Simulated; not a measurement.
## Formation energy and levels of the vacancy V_N (site 2) in AlGaN2 (P3m1)

Charge states of V_N (site 2) in AlGaN2 (P3m1), set against the band edges. Model: a cell of 72 host atoms with 1 N taken out.

Calculated with an electronic-structure code; place-levels on PBEsol runs: charge-transition levels and formation energies with image-charge correction and potential alignment at the atomic sites.

In doubt: warnings of the run leave room for a lower electronic state (in some of the runs), so energies may not be the lowest and differences between runs may mislead.

### Step 1. The structure

The cell holds 71 atoms: 18 Al, 18 Ga and 35 N. Its edges and angles: a = 9.440 Å, b = 9.440 Å, c = 10.193 Å, α = 90.0°, β = 90.0°, γ = 120.0°. It derives from AlGaN2 (space group P3m1). Nearest the centre at fractional (0.333, 0.333, 0.314): Al33 at 1.90 Å, Ga10 at 1.93 Å, Ga34 at 1.93 Å, Ga2 at 1.93 Å, N15 at 3.07 Å, N38 at 3.07 Å, N7 at 3.07 Å, N4 at 3.15 Å.

Coordinates:

```xyz
71
Lattice="9.4401 0.0000 0.0000 -4.7200 8.1753 0.0000 0.0000 0.0000 10.1926" Properties=species:S:1:pos:R:3 pbc="T T T"
Al    0.0000    0.0000    5.0939
Ga    1.5733    0.9084    2.5339
N     1.5733    0.9084    0.5736
N     0.0000    0.0000    3.1959
Al    0.0000    0.0000   10.1902
Ga    1.5733    0.9084    7.6302
N     1.5733    0.9084    5.6700
N     0.0000    0.0000    8.2923
Al   -1.5733    2.7251    5.0939
Ga    0.0000    3.6335    2.5339
N     0.0000    3.6335    0.5736
N    -1.5733    2.7251    3.1959
Al   -1.5733    2.7251   10.1902
Ga    0.0000    3.6335    7.6302
N     0.0000    3.6335    5.6700
N    -1.5733    2.7251    8.2923
Al   -3.1467    5.4502    5.0939
Ga   -1.5733    6.3586    2.5339
N    -1.5733    6.3586    0.5736
N    -3.1467    5.4502    3.1959
Al   -3.1467    5.4502   10.1902
Ga   -1.5733    6.3586    7.6302
N    -1.5733    6.3586    5.6700
N    -3.1467    5.4502    8.2923
Al    3.1467    0.0000    5.0939
Ga    4.7200    0.9084    2.5339
N     4.7200    0.9084    0.5736
N     3.1467    0.0000    3.1959
Al    3.1467    0.0000   10.1902
Ga    4.7200    0.9084    7.6302
N     4.7200    0.9084    5.6700
N     3.1467    0.0000    8.2923
Al    1.5733    2.7251    5.0939
Ga    3.1467    3.6335    2.5339
N     3.1467    3.6335    0.5736
Al    1.5733    2.7251   10.1902
Ga    3.1467    3.6335    7.6302
N     3.1467    3.6335    5.6700
N     1.5733    2.7251    8.2923
Al    0.0000    5.4502    5.0939
Ga    1.5733    6.3586    2.5339
N     1.5733    6.3586    0.5736
N     0.0000    5.4502    3.1959
Al    0.0000    5.4502   10.1902
Ga    1.5733    6.3586    7.6302
N     1.5733    6.3586    5.6700
N     0.0000    5.4502    8.2923
Al    6.2934    0.0000    5.0939
Ga    7.8667    0.9084    2.5339
N     7.8667    0.9084    0.5736
N     6.2934    0.0000    3.1959
Al    6.2934    0.0000   10.1902
Ga    7.8667    0.9084    7.6302
N     7.8667    0.9084    5.6700
N     6.2934    0.0000    8.2923
Al    4.7200    2.7251    5.0939
Ga    6.2934    3.6335    2.5339
N     6.2934    3.6335    0.5736
N     4.7200    2.7251    3.1959
Al    4.7200    2.7251   10.1902
Ga    6.2934    3.6335    7.6302
N     6.2934    3.6335    5.6700
N     4.7200    2.7251    8.2923
Al    3.1467    5.4502    5.0939
Ga    4.7200    6.3586    2.5339
N     4.7200    6.3586    0.5736
N     3.1467    5.4502    3.1959
Al    3.1467    5.4502   10.1902
Ga    4.7200    6.3586    7.6302
N     4.7200    6.3586    5.6700
N     3.1467    5.4502    8.2923
```

Known beforehand: the electronic dielectric constant, (5.11, 5.11, 5.28), and the static one, (9.11, 9.11, 10.27), from a response run on this crystal (DFPT, PBEsol) at that run's own cell.

The cell's shortest repeat is 9.4 Å.

### Step 2. The runs of each charge state

Levels follow from differences of total energies between charge states, each relaxed by itself.

Random displacements of about 0.05 Å break the site symmetry at the start, so that the relaxation can reach a distorted minimum if there is one. Forces are taken at one point at (¼, ¼, ¼). The cell holds 1 electron fewer than the neutral one, with a uniform background that keeps it neutral on the whole.

The sampling was tested on the host first: at the k-points planned (1x1x1 shifted 0.25 0.25 0.25) its energy lies -0.020 eV an atom from the dense-mesh value, under the bound of 0.02 eV set for this test; that bounds the host's error, not the defect's.

One of the inputs; charge, spin and start change from state to state.

qp1.relax/input.yaml

```yaml
crystal:
  lattice:
    - [3.14668549, 0.0, 0.0]
    - [-1.57334275, 2.72510957, 0.0]
    - [0.0, 0.0, 5.09631801]
  atoms:
    - { symbol: Al, position: [0.0, 0.0, 0.99952902] }
    - { symbol: Ga, position: [0.66666667, 0.33333333, 0.4972043] }
    - { symbol: "N", position: [0.66666667, 0.33333333, 0.11255905] }
    - { symbol: "N", position: [0.0, 0.0, 0.62710764] }
  supercell: [3, 3, 2]
  defects: [{ vacancy: 35 }]
total_charge: 1
basis:
  ecutwfc: 420
  xc_grid: 2
hamiltonian:
  xc: pbesol
kpoints:
  mp_grid: { grid: [1, 1, 1], shift: [0.25, 0.25, 0.25] }
scf:
  occupations: { method: fixed }
  max_iter: 100
output:
  forces: true
  charged_corrections: { epsilon: [5.11, 5.11, 5.28], static_epsilon: [9.11, 9.11, 10.27] }
relax:
  f_tol: 0.02
  max_steps: 80
  random_displacement: { amplitude: 0.05, seed: 3928 }
checkpoint:
  write: "../qp1.relax.run"
  compress: false
  write_wavefunctions: true
  write_every: 100000
```

Command:

```console
> dft run input.yaml --threads 4 --pin off --max-ram 7536MiB --backend cpu --events-out ev --progress --plain --runs-dir out
```

The relaxed structure is kept and the sampling changed to a 2×2×2 shifted mesh.

The run of this state that the levels use, under PBEsol:

qp1.point/input.yaml

```yaml
crystal:
  checkpoint: "../qp1.relax.run"
  host: checkpoint
total_charge: 1
basis:
  ecutwfc: 420
  xc_grid: 2
hamiltonian:
  xc: pbesol
kpoints:
  mp_grid: { grid: [2, 2, 2], shift: [0.5, 0.5, 0.5] }
scf:
  occupations: { method: fermi_dirac, width: 0.01 }
  max_iter: 100
output:
  forces: true
  eigenvalues: true
  charged_corrections:
    epsilon: [5.11, 5.11, 5.28]
    static_epsilon: [9.11, 9.11, 10.27]
    defect_position: [0.333333, 0.333333, 0.313554]
  eigenstates: { localisation: true }
  populations: true
  band_densities: [{ bands: [v1, v1] }, { bands: [c1, c1] }]
  write_density: true
  write_potential: true
  volumetric_format: npy
checkpoint:
  read: "../qp1.relax.run"
  write: "../qp1.point.run"
  compress: false
  write_wavefunctions: false
  write_every: 100000
```

Relaxations under PBEsol at one point at (¼, ¼, ¼); times on 4 threads of Arm Neoverse V1, shared host:

```tsv
charge	moment (μB)	occupations	outcome	steps	largest displacement against the far atoms (Å)	time
0	1	fixed	converged	7	0.17	3 min
+1	0	fixed	converged	7	0.17	88 s
+2	1	fixed	converged	9	0.36	3.3 min
+3	0	fixed	converged	8	0.58	99 s
```

Single points under PBEsol at a 2×2×2 shifted mesh; times on 4 threads of Arm Neoverse V1, shared host:

```tsv
charge	moment (μB)	occupations	outcome	time
0	1	fermi-dirac	converged	3.2 min
+1	0	fermi-dirac	converged	84 s
+2	1	fermi-dirac	converged	3.3 min
+3	0	fermi-dirac	converged	86 s
```

Distances (Å) from the ideal centre to the nearest atoms after relaxation with PBEsol:

```tsv
charge	moment (μB)	1.	2.	3.	4.	5.	6.
0	1	Ga 1.78	Ga 1.84	Ga 1.86	Al 1.92	N 3.02	N 3.04
+1	0	Ga 1.89	Ga 1.90	Ga 1.91	Al 2.06	N 3.05	N 3.06
+2	1	Ga 2.07	Ga 2.08	Ga 2.08	Al 2.25	N 3.07	N 3.07
+3	0	Ga 2.27	Ga 2.28	Ga 2.28	Al 2.47	N 3.09	N 3.09
```

### Step 3. place-levels, PBEsol

A charged cell interacts with its images and the background, and its potential has another zero than the host's. place-levels removes the first by a point-charge model, screened by the static dielectric constant since the ions have relaxed around the charge, and the second by comparing potentials at atoms far from the defect.

The host is a run of the defect-free crystal in the same cutoffs, grids and k-points, so that basis and sampling errors cancel in part in the differences. Its band edges come from a run of the primitive cell that searches the zone for them. The host is run in a cell of 36 atoms on a matching mesh. Chemical potentials are energies per atom of N (N2 molecule), run with the same functional and cutoff.

levels.point.yaml

```yaml
host:
  run: host.point.run
  levels_from: { run: edges.point.run }
states: [q0_M1.point.run, qp1.point.run, qp2_M1.point.run, qp3.point.run]
geometry_from:
  q0_M1.point.run: q0_M1.relax.run
  qp1.point.run: qp1.relax.run
  qp2_M1.point.run: qp2_M1.relax.run
  qp3.point.run: qp3.relax.run
  host.point.run: host.relax.run
chemical_potentials:
  "N":
    energy: -378.471758
    dataset: "<sha256 of the dataset>"
epsilon: [5.11, 5.11, 5.28]
static_epsilon: [9.11, 9.11, 10.27]
vertical:
  - { from: qp1.point.run, to: qp1.point_neutral.run }
  - { from: qp2_M1.point.run, to: qp2_M1.point_neutral.run }
  - { from: qp3.point.run, to: qp3.point_neutral.run }
```

Command:

```console
> dft place-levels levels.point.yaml -- --threads 4 --pin off --max-ram 7536MiB
```

Numbers of over 12 decimals in the logs are rounded to 6 here.

The program printed:

```text
[... repeated set-up lines and file paths are left out, and long positions are rounded to six places ...]
(+3/+2) 0.226 eV beneath the valence edge, in the valence band; not on the lower envelope
(+2/+1) 0.248 eV beneath the valence edge, in the valence band; not on the lower envelope
(+1/0) 2.695 eV above the valence edge, 0.120 eV under the conduction edge
(+3/+1) 0.237 eV beneath the valence edge, in the valence band: charges between them are lowest nowhere
formation energy of charge +3: +2.174 eV with the Fermi level at the valence edge
formation energy of charge +2: +1.948 eV with the Fermi level at the valence edge
formation energy of charge +1: +1.700 eV with the Fermi level at the valence edge
formation energy of charge 0: +4.396 eV with the Fermi level at the valence edge
vertical +1 to 0: no energy, since no alignment is typed
  the change from vertical[0].from (qp1.point.run) to vertical[0].to (qp1.point_neutral.run): by its potential at epsilon [5.11, 5.11, 5.28] it stands at 0.325 0.341 0.280, with an rms radius of about 2.9 Å (1.8 1.8 1.4 Å across the planes of the cell's [...]
vertical +2 to 0: no energy, since no alignment is typed
  the change from vertical[1].from (qp2_M1.point.run) to vertical[1].to (qp2_M1.point_neutral.run): by its potential at epsilon [5.11, 5.11, 5.28] it stands at 0.318 0.348 0.271, with an rms radius of about 3.0 Å (1.7 1.7 1.7 Å across the planes of the cell's [...]
vertical +3 to 0: no energy, since no alignment is typed
  the change from vertical[2].from (qp3.point.run) to vertical[2].to (qp3.point_neutral.run): by its potential at epsilon [5.11, 5.11, 5.28] it stands at 0.310 0.356 0.259, with an rms radius of about 2.7 Å (1.6 1.6 1.6 Å across the planes of the cell's [...]
  edges by pbesol of host.levels_from (edges.point.run), its mesh sampled to repeats of 30.58 Å (the valence edge +0.089 eV and the conduction edge -0.757 eV from those of the host's own run), gap 2.815 eV; the host is sampled to repeats of 18.88 Å
  the defect's cells are sampled to repeats of 18.88 Å, like sampling
  charge +3: -90162.5662 eV with its correction of +1.443 eV, at epsilon [9.11, 9.11, 10.27], aligned at sites: -0.2231 eV, mean over 33 atomic sites at or beyond 4.72 Å from the host's site at [0.3331, 0.3335, 0.3135] by the defect at [0.3333, 0.3333, [...]
  charge +2: -90154.3749 eV with its correction of +0.586 eV, at epsilon [9.11, 9.11, 10.27], aligned at sites: -0.1762 eV, mean over 33 atomic sites at or beyond 4.72 Å from the host's site at [0.3331, 0.3335, 0.3135] by the defect at [0.3333, 0.3333, [...]
  charge +1: -90146.2056 eV with its correction of +0.105 eV, at epsilon [9.11, 9.11, 10.27], aligned at sites: -0.1299 eV, mean over 33 atomic sites at or beyond 4.72 Å from the host's site at [0.3331, 0.3335, 0.3135] by the defect at [0.3333, 0.3333, [...]
  charge 0: +0.000 eV for its dipole among its images, +0.002 omitted
  of states[3] (qp3.point.run): it parts from the run at its places by a charge that spreads by about 1.6 Å along one vector (1.4 Å or more is wide), by its potential at epsilon [5.11, 5.11, 5.28], taken for that of held ions (one typed too small widens it), [...]
  of states[2] (qp2_M1.point.run): it parts from the run at its places by a charge that spreads by about 1.7 Å along one vector (1.4 Å or more is wide), by its potential at epsilon [5.11, 5.11, 5.28], taken for that of held ions (one typed too small widens [...]
  of states[1] (qp1.point.run): it parts from the run at its places by a charge that spreads by about 1.8 Å along one vector (1.4 Å or more is wide), by its potential at epsilon [5.11, 5.11, 5.28], taken for that of held ions (one typed too small widens it), [...]
  of states[0] (q0_M1.point.run): its moments are held at its close (magnetization.spin_locking), by a field of 0.021 eV a Bohr magneton, and its energy and levels are of the state that this holds: a run that lets them go can end lower
  of vertical[0].from (qp1.point.run): it parts from the run at its places by a charge that spreads by about 1.8 Å along one vector (1.4 Å or more is wide), by its potential at epsilon [5.11, 5.11, 5.28], taken for that of held ions (one typed too small [...]
  of vertical[1].from (qp2_M1.point.run): it parts from the run at its places by a charge that spreads by about 1.7 Å along one vector (1.4 Å or more is wide), by its potential at epsilon [5.11, 5.11, 5.28], taken for that of held ions (one typed too small [...]
  of vertical[1].to (qp2_M1.point_neutral.run): its moments are held at its close (magnetization.spin_locking), by a field of 0.052 eV a Bohr magneton, and its energy and levels are of the state that this holds: a run that lets them go can end lower
  of vertical[2].from (qp3.point.run): its displacements don't fall off away from the defect: farther atoms stand 0.016 Å off the host's places. [...]
  of vertical[2].to (qp3.point_neutral.run): its displacements don't fall off away from the defect: farther atoms stand 0.016 Å off the host's places. [...]
```

It took 0.61 s on 4 threads of Arm Neoverse V1, shared host.

Levels between the charges placed, in eV above the valence top:

```tsv
	gap (eV)	(+3/+2)	(+2/+1)	(+1/0)
PBEsol	2.82	-0.23	-0.25	2.70
```

Corrections by state:

```tsv
charge	moment (μB)	image terms and alignment (eV)	band filling (eV)	ε used	over the lowest of its charge, as the program ranks them, band filling apart (eV)
+3	0.0	1.443	-	principal values (9.11, 9.11, 10.27)	0.000
+2	1.0	0.586	-	principal values (9.11, 9.11, 10.27)	0.000
+1	0.0	0.105	-	principal values (9.11, 9.11, 10.27)	0.000
0	1.0	0.000	-	-	0.000
```

The charged structures listed were also run neutral, and place-levels reads from each pair, by the potential or the spins, how wide the charge is by which they differ; that can be the carrier of either run.

```tsv
charge	rms radius (Å)	spread where it is widest against the cell (Å)	wide from (Å)	reading
+3	2.7	1.59	1.42	wide
+2	3.0	1.74	1.42	wide
+1	2.9	1.81	1.42	wide
```

The neutral runs of these pairs need not share the spin of the lowest neutral state, and very wide values only mean spread over the cell.

From the program's caveats on the states, each cut to its opening words:

- charge +3: it parts from the run at its places by a charge that spreads by about 1.6 Å along one vector (1.4 Å or more is wide), by its potential at epsilon [5.11, 5.11, [...]
- charge +3: its alignment with the host at atomic sites is doubtful: the mean over the far sites moves by -0.0695 eV from their farther parts to their nearer, more than [...]
- charge +3: the far atoms show a dipole or second moment of the defect's charge, for which the correction takes or leaves out 0.086 eV: further moments aren't read, and [...]
- charge +3: its displacements don't fall off away from the defect: farther atoms stand 0.016 Å off the host's places
- charge +2 (1 μB): it parts from the run at its places by a charge that spreads by about 1.7 Å along one vector (1.4 Å or more is wide), by its potential at epsilon [5.11, 5.11, [...]
- charge +1: it parts from the run at its places by a charge that spreads by about 1.8 Å along one vector (1.4 Å or more is wide), by its potential at epsilon [5.11, 5.11, [...]
- charge 0 (1 μB): its moments are held at its close (magnetization.spin_locking), by a field of 0.021 eV a Bohr magneton, and its energy and levels are of the state that this [...]

Chemical potentials of the elements' reference phases, run alike. Formation energy by charge state (elemental references; gap 2.82 eV):

```tsv
charge	at valence top (eV)	at conduction bottom (eV)	correction included (eV)
+3	2.17	10.62	1.44
+2	1.95	7.58	0.59
+1	1.70	4.52	0.10
0	4.40	4.40	0.00
```

(Fermi level (eV), lowest formation energy (eV)): (0.00, 1.70), (0.26, 1.96), (0.51, 2.21), (0.77, 2.47), (1.02, 2.72), (1.28, 2.98), (1.54, 3.24), (1.79, 3.49), (2.05, 3.75), (2.30, 4.00), (2.56, 4.26), (2.82, 4.40)

### Step 4. Effect of the sampling

The relaxations' own energies give the levels at their sampling, for comparison.

levels.relax_mesh.yaml

```yaml
host:
  run: host.relax.run
  levels_from: { run: edges.relax.run }
states: [q0_M1.relax.run, qp1.relax.run, qp2_M1.relax.run, qp3.relax.run]
chemical_potentials:
  "N":
    energy: -378.471758
    dataset: "<sha256 of the dataset>"
```

Command:

```console
> dft place-levels levels.relax_mesh.yaml -- --threads 4 --pin off --max-ram 7536MiB
```

The program printed:

```text
(+3/+2) 0.129 eV beneath the valence edge, in the valence band; not on the lower envelope
(+2/+1) 0.134 eV beneath the valence edge, in the valence band; not on the lower envelope
(+1/0) 2.460 eV above the valence edge, 0.355 eV under the conduction edge
[...]
formation energy of charge +3: +2.301 eV with the Fermi level at the valence edge
formation energy of charge +2: +2.172 eV with the Fermi level at the valence edge
formation energy of charge +1: +2.038 eV with the Fermi level at the valence edge
formation energy of charge 0: +4.499 eV with the Fermi level at the valence edge
  edges by pbesol of host.levels_from (edges.relax.run), its mesh sampled to repeats of 30.58 Å (the valence edge +0.271 eV and the conduction edge -1.335 eV from those of the host's own run), gap 2.815 eV; the host is sampled to repeats of 13.89 Å
[... the lines on each state left out ...]
```

The job ended after 0.22 s (4 threads).

Levels between neighbouring charges, in eV above the valence top:

```tsv
	gap (eV)	(+3/+2)	(+2/+1)	(+1/0)
one point at (¼, ¼, ¼)	2.82	-0.13	-0.13	2.46
a 2×2×2 shifted mesh	2.82	-0.23	-0.25	2.70
```

Going from one point at (¼, ¼, ¼) to a 2×2×2 shifted mesh moves the levels that carry no band-filling term by up to 0.24 eV and formation energies against the elements by up to 0.34 eV.

### Step 5. Placing the levels, r2SCAN

r2SCAN on the same structure is run to see how far the result rests on the functional, though not on the errors that semilocal functionals share; the sampling changes too, to one point at (¼, ¼, ¼), so differences hold both changes.

qp1.r2scan/input.yaml, as its differences from qp1.point/input.yaml of step 2:

```diff
@@ -5,8 +5,8 @@
 basis:
-  ecutwfc: 420
+  ecutwfc: 500
   xc_grid: 2
 hamiltonian:
-  xc: pbesol
+  xc: r2scan
 kpoints:
-  mp_grid: { grid: [2, 2, 2], shift: [0.5, 0.5, 0.5] }
+  mp_grid: { grid: [1, 1, 1], shift: [0.25, 0.25, 0.25] }
 scf:
@@ -28,4 +28,3 @@
 checkpoint:
-  read: "../qp1.relax.run"
-  write: "../qp1.point.run"
+  write: "../qp1.r2scan.run"
   compress: false
```

Run time: 46 s. Hardware: 4 threads; peak memory 2 GiB.

levels.r2scan.yaml

```yaml
host:
  run: host.r2scan.run
states: [q0_M1.r2scan.run, qp1.r2scan.run, qp2_M1.r2scan.run, qp3.r2scan.run]
geometry_from:
  q0_M1.r2scan.run: q0_M1.relax.run
  qp1.r2scan.run: qp1.relax.run
  qp2_M1.r2scan.run: qp2_M1.relax.run
  qp3.r2scan.run: qp3.relax.run
  host.r2scan.run: host.relax.run
chemical_potentials:
  "N":
    energy: -384.812052
    dataset: "<sha256 of the dataset>"
```

Command:

```console
> dft place-levels levels.r2scan.yaml -- --threads 4 --pin off --max-ram 7536MiB
```

The program printed:

```text
Error: geometry_from (host.relax.run): name the neutral relaxation on whose last places the host stands, to 0.0002 Å
```

It took 0.05 s on 4 threads.

The input was rejected at the start.

The program's message: “Error: geometry_from (host.relax.run): name the neutral relaxation on whose last places the host stands, to 0.0002 Å”

### Step 6. Outcome

```json
{
  "gap of the host": "2.82 eV (PBEsol)",
  "level (plus 3/plus 2)": "0.23 eV below the valence top, not a change between lowest states",
  "level (plus 2/plus 1)": "0.25 eV below the valence top, not a change between lowest states",
  "level (plus 1/0)": "2.70 eV above the valence top",
  "lowest of the charges placed, just above the valence top (0.02 eV)": "+1",
  "lowest of the charges placed, just below the conduction bottom (0.02 eV)": "0",
  "lowest formation energy at mid-gap of the charges run, elemental references": "3.11 eV"
}
```

What this shows: Of the charges placed (0, +1, +2 and +3), the lowest changes at 2.70 eV (+1/0) above the valence top, in a gap of 2.82 eV. (+1/0) lies 0.12 eV from a band edge, less than the doubt on such levels. Charges below 0 were not placed, so these runs say nothing of levels that involve them. States placed: +3 at 0 μB; +2 at 1 μB; +1 at 0 μB; 0 at 1 μB. Other spin states or structures, where not listed, weren't placed. Going from one point at (¼, ¼, ¼) to a 2×2×2 shifted mesh moves the levels that carry no band-filling term by up to 0.24 eV and formation energies against the elements by up to 0.34 eV. The program doubts the alignment of potentials for at least one state, a sign that the cell is small. What this leaves open: PBEsol makes the gap too small and tends to spread out bound carriers; where a gas molecule sets a chemical potential or the host's formation energy, its binding is uncorrected; force components of up to 0.23 eV/Å remain in a run at the final settings.

[Logs are printed without paths, hosts, clocks, repeated set-up lines and the standing remarks that a program may print on its own settings, such as how far it seeks lower states.]

[Hosts, paths, dates, database ids (printed as entryN), source tags and the programs' standing remarks are cut or masked in the printed files.]

[Where a table of states has a column of steps, it counts the stored structures, which are thinned; the runs took as many ionic steps or more.]

[A defect's name tells the site on which it was built; relaxed atoms can leave that site.]

[For some hosts the program warned that the k-mesh of the response run may be too coarse for force constants and the static dielectric constant; such warnings are not shown here.]
